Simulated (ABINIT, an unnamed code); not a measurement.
# SnS2 (Berndtite-2T): bands and cutoff in G0W0 with ABINIT

What does each rung of G0W0 on SnS2 (Berndtite-2T) cost, and what does it buy?

Main program and level: ABINIT 10.8.3; PBEsol and many-body steps on it, plane waves.

This is a report of a sequence of runs, with most program output left out.

The database entry behind the starting cell differs from later determinations by our own check (c about 0.5 % short), so it need not match the best structure at ambient conditions.

## (1) The structure

It takes space group P-3m1 (No. 164, trigonal). Conventional cell: a = 3.639 Å, b = 3.639 Å, c = 5.868 Å, α = 90.00°, β = 90.00°, γ = 120.00°. Sn has 6 S at 2.56 Å nearest. S has 3 Sn at 2.56 Å nearest. Farther neighbours and most contacts between anions are not listed.

The cell and positions come from the Crystallography Open Database and are kept as given unless a step says otherwise.

## (2) Empty states on the mesh, 3×3×2 mesh, 237 bands

This step: ABINIT 10.8.3; DFT, PBEsol, plane waves, norm-conserving pseudopotentials.

The sums over transitions need many empty states on a uniform mesh; this step solves for them.

Input file run.abi:

```
acell 3*1.0 Angstrom
rprim 
  3.639000000016 -0.000000000004 0.000000000000
  -1.819500000005 3.151466444388 0.000000000000
  0.000000000000 0.000000000000 5.868000000000
ntypat 2
znucl 50 16
natom 3
typat 1 2 2
xred 
  0.000000000000 0.000000000000 0.000000000000
  0.333333333333 0.666666666667 0.250000000000
  0.666666666667 0.333333333333 0.750000000000
pp_dirpath "pseudos"
pseudos "Sn.upf, S.upf"
ecut 38
ngkpt 3 3 2
nshiftk 1
shiftk 0 0 0
kptopt 1
chksymbreak 0
iscf -2
irdden 1
istwfk *1
nband 237
nbdbuf 20
tolwfr 1e-09
nstep 60
prtvol 0
indata_prefix "in"
outdata_prefix "out"
tmpdata_prefix "tmp"
```

Command:

```console
> OMP_NUM_THREADS=1 mpirun -n 4 abinit run.abi > log
```

It took 1.9 min on 4 MPI ranks of Arm Neoverse V1, shared host; peak memory 0.44 GiB.

Numbers from this step:

```yaml
gap: 1.819 eV
k_of_the_valence_top: 0, 0, 0
k_of_the_conduction_bottom: 0.3333, 0, 0.5
least_direct_gap: 1.859 eV
k_points_computed: 6
lowest_point_of_the_top_converged_band_above_the_valence_top: 109.3558 eV
```

On this mesh the gap is 1.819 eV.

The density comes from a self-consistent run that is not shown.

## (3) Screening, 3×3×2 mesh, 42 bands, screening to 76.2 eV

The RPA dielectric matrix is built and inverted for each q.

This step: RPA screening on PBEsol, plane waves, norm-conserving pseudopotentials.

run.abi: that of step 2 with these lines changed.

```diff
@@ -21,10 +21,11 @@
 chksymbreak 0
-iscf -2
-irdden 1
 istwfk *1
-nband 237
-nbdbuf 20
-tolwfr 1e-09
-nstep 60
-prtvol 0
+occopt 1
+irdwfk 1
+optdriver 3
+nband 42
+ecuteps 2.8
+inclvkb 2
+awtr 1
+symchi 1
 indata_prefix "in"
```

Run time: 7.1 s. Hardware: 4 MPI ranks; peak memory 0.59 GiB.

This step gave:

```
ε∞ with local fields, on this mesh, along the program's q direction : 11.83
the same without local fields                                       : 13.71
plasma frequency                                                    : 26.39 eV
plane waves in the screening matrix                                 : 99
```

Local fields lower ε∞ by 14 %. On a Γ-centred mesh this coarse the value itself is usually too large, while a short band sum pulls it down.

## (4) 42 bands, 76.2 eV

The self-energy is evaluated for the states that the input lists, and the levels follow from it, in one-shot runs by the linearised quasiparticle equation.

This step: G0W0 on PBEsol, plane waves, norm-conserving pseudopotentials.

run.abi: that of step 3 with these lines changed.

```diff
@@ -24,8 +24,17 @@
 irdwfk 1
-optdriver 3
+optdriver 4
 nband 42
+gwcalctyp 0
+ecutsigx 38
+symsigma 1
+nkptgw 2
+kptgw 
+  0.0000000000 0.0000000000 0.0000000000
+  0.3333333333 0.0000000000 0.5000000000
+bdgw 
+  15 19
+  16 19
 ecuteps 2.8
-inclvkb 2
-awtr 1
-symchi 1
+irdscr 1
+ppmodel 1
 indata_prefix "in"
```

It took 3.8 s on 4 MPI ranks; peak memory 0.47 GiB.

This step gave:

- G0W0 gap on the points computed: 2.876 eV
- starting gap on the mesh: 1.819 eV
- k of the valence top: 0, 0, 0
- k of the conduction bottom: 0.3333, 0, 0.5
- Z at the valence top: 0.777
- Z at the conduction bottom: 0.8
- least direct G0W0 gap on the computed points: 2.949 eV

The gap on the mesh goes from 1.82 eV to 2.88 eV, a correction of +1.06 eV.

## (5) Screening, 3×3×2 mesh, 98 bands, screening to 141.5 eV

This step: RPA screening on PBEsol, plane waves, norm-conserving pseudopotentials.

run.abi: that of step 4 with these lines changed.

```diff
@@ -24,17 +24,8 @@
 irdwfk 1
-optdriver 4
-nband 42
-gwcalctyp 0
-ecutsigx 38
-symsigma 1
-nkptgw 2
-kptgw 
-  0.0000000000 0.0000000000 0.0000000000
-  0.3333333333 0.0000000000 0.5000000000
-bdgw 
-  15 19
-  16 19
-ecuteps 2.8
-irdscr 1
-ppmodel 1
+optdriver 3
+nband 98
+ecuteps 5.2
+inclvkb 2
+awtr 1
+symchi 1
 indata_prefix "in"
```

It took 20 s on 4 MPI ranks; peak memory 0.77 GiB; 80 s of CPU time.

Numbers from this step:

```
ε∞ with local fields, on this mesh, along the program's q direction : 11.86
the same without local fields                                       : 13.77
plasma frequency                                                    : 26.39 eV
plane waves in the screening matrix                                 : 263
```

## (6) 98 bands, 141.5 eV

This step: G0W0 on PBEsol, plane waves, norm-conserving pseudopotentials.

run.abi: that of step 5 with these lines changed.

```diff
@@ -24,8 +24,17 @@
 irdwfk 1
-optdriver 3
+optdriver 4
 nband 98
+gwcalctyp 0
+ecutsigx 38
+symsigma 1
+nkptgw 2
+kptgw 
+  0.0000000000 0.0000000000 0.0000000000
+  0.3333333333 0.0000000000 0.5000000000
+bdgw 
+  15 19
+  16 19
 ecuteps 5.2
-inclvkb 2
-awtr 1
-symchi 1
+irdscr 1
+ppmodel 1
 indata_prefix "in"
```

Wall time 9.9 s (4 MPI ranks); peak memory 0.7 GiB.

This step gave:

* G0W0 gap on the points computed: 2.801 eV
* starting gap on the mesh: 1.819 eV
* k of the valence top: 0, 0, 0
* k of the conduction bottom: 0.3333, 0, 0.5
* Z at the valence top: 0.77
* Z at the conduction bottom: 0.795
* least direct G0W0 gap on the computed points: 2.864 eV

Against G0W0 in ABINIT (3×3×2 mesh, 42 bands, screening to 76.2 eV, Godby-Needs plasmon pole), the gap moves by −0.075 eV.

## (7) Screening, 3×3×2 mesh, 217 bands, screening to 217.7 eV

This step: RPA screening on PBEsol, plane waves, norm-conserving pseudopotentials.

run.abi: that of step 6 with these lines changed.

```diff
@@ -24,17 +24,8 @@
 irdwfk 1
-optdriver 4
-nband 98
-gwcalctyp 0
-ecutsigx 38
-symsigma 1
-nkptgw 2
-kptgw 
-  0.0000000000 0.0000000000 0.0000000000
-  0.3333333333 0.0000000000 0.5000000000
-bdgw 
-  15 19
-  16 19
-ecuteps 5.2
-irdscr 1
-ppmodel 1
+optdriver 3
+nband 217
+ecuteps 8
+inclvkb 2
+awtr 1
+symchi 1
 indata_prefix "in"
```

The job ended after 68 s (4 MPI ranks; peak memory 1.2 GiB; 4.5 min of CPU time).

This step gave:

```yaml
eps_infinity_with_local_fields_on_this_mesh_along_the_program_s_q_direction: 11.89
the_same_without_local_fields: 13.78
plasma_frequency: 26.39 eV
plane_waves_in_the_screening_matrix: 513
```

## (8) 217 bands, 217.7 eV

This step: G0W0 on PBEsol, plane waves, norm-conserving pseudopotentials.

run.abi: that of step 7 with these lines changed.

```diff
@@ -24,8 +24,17 @@
 irdwfk 1
-optdriver 3
+optdriver 4
 nband 217
+gwcalctyp 0
+ecutsigx 38
+symsigma 1
+nkptgw 2
+kptgw 
+  0.0000000000 0.0000000000 0.0000000000
+  0.3333333333 0.0000000000 0.5000000000
+bdgw 
+  15 19
+  16 19
 ecuteps 8
-inclvkb 2
-awtr 1
-symchi 1
+irdscr 1
+ppmodel 1
 indata_prefix "in"
```

Elapsed: 55 s, on 4 MPI ranks; peak memory 1.4 GiB.

This step gave:

```yaml
g0w0_gap_on_the_points_computed: 2.83 eV
starting_gap_on_the_mesh: 1.819 eV
k_of_the_valence_top: 0, 0, 0
k_of_the_conduction_bottom: 0.3333, 0, 0.5
least_direct_g0w0_gap_on_the_computed_points: 2.893 eV
```

Against G0W0 in ABINIT (3×3×2 mesh, 98 bands, screening to 141.5 eV, Godby-Needs plasmon pole), the gap moves by +0.029 eV.

## (9) Side by side

Times are wall times on 4 MPI ranks of Arm Neoverse V1, shared host, good to a factor of about two. A run's time includes the screening step that it read.

| run | mesh | bands | screening cutoff (eV) | DFT gap (eV) | gap on the mesh (eV) | direct (eV) | ε∞ used | time |
| --- | --- | --- | --- | --- | --- | --- | --- | --- |
| 42 bands, 76.2 eV | 3×3×2 | 42 | 76.2 | 1.819 | 2.876 | 2.949 | 11.83 | 11 s |
| 98 bands, 141.5 eV | 3×3×2 | 98 | 141.5 | 1.819 | 2.801 | 2.864 | 11.86 | 30 s |
| 217 bands, 217.7 eV | 3×3×2 | 217 | 217.7 | 1.819 | 2.830 | 2.893 | 11.89 | 2 min |

## (10) Outcome

```yaml
42_bands_76p2_ev: 2.876 eV
98_bands_141p5_ev: 2.801 eV
217_bands_217p7_ev: 2.830 eV
known_limits: not at the basis limit; no spin-orbit coupling; coarse k mesh
```

What this shows: From the first rung to the last the gap moves by −0.05 eV for 11 times the time. The gap turns back along the series, so no limit is drawn from it. In the G0W0 runs levels were corrected at 2 k points alone, so a gap called «on the mesh» is the least over those, and an edge elsewhere would be missed. A denser mesh or path gives a starting gap of 1.32 eV: the GW mesh misses a band edge, so its gaps are not the fundamental one. The 3×3×2 mesh is coarse for this cell, which bears on the long-range parts of exchange and screening. The many-body steps are scalar-relativistic: spin-orbit coupling is not in them.

[Paths, hosts, dates, memory and timing lines, banners, echoed tables and standing remarks are left out of the program output.]

[Logs are printed without paths, hosts, clocks, repeated set-up lines and the standing remarks that a program may print on its own settings, such as how far it seeks lower states.]

[Runs of the session that timed out or met a known fault of the program may be left out.]

[Hosts, paths, dates, database ids (printed as entryN), source tags and the programs' standing remarks are cut or masked in the printed files.]

[G0W0 gaps are taken among the corrected bands and points alone; a level outside them can change the order at an edge.]

[Where the unnamed code stands beside ABINIT at settings called matched, ABINIT's density can come from a denser mesh and the files from another edition; pairs whose starting gaps differed by over 0.03 eV were left out, so agreement reads better than it is.]
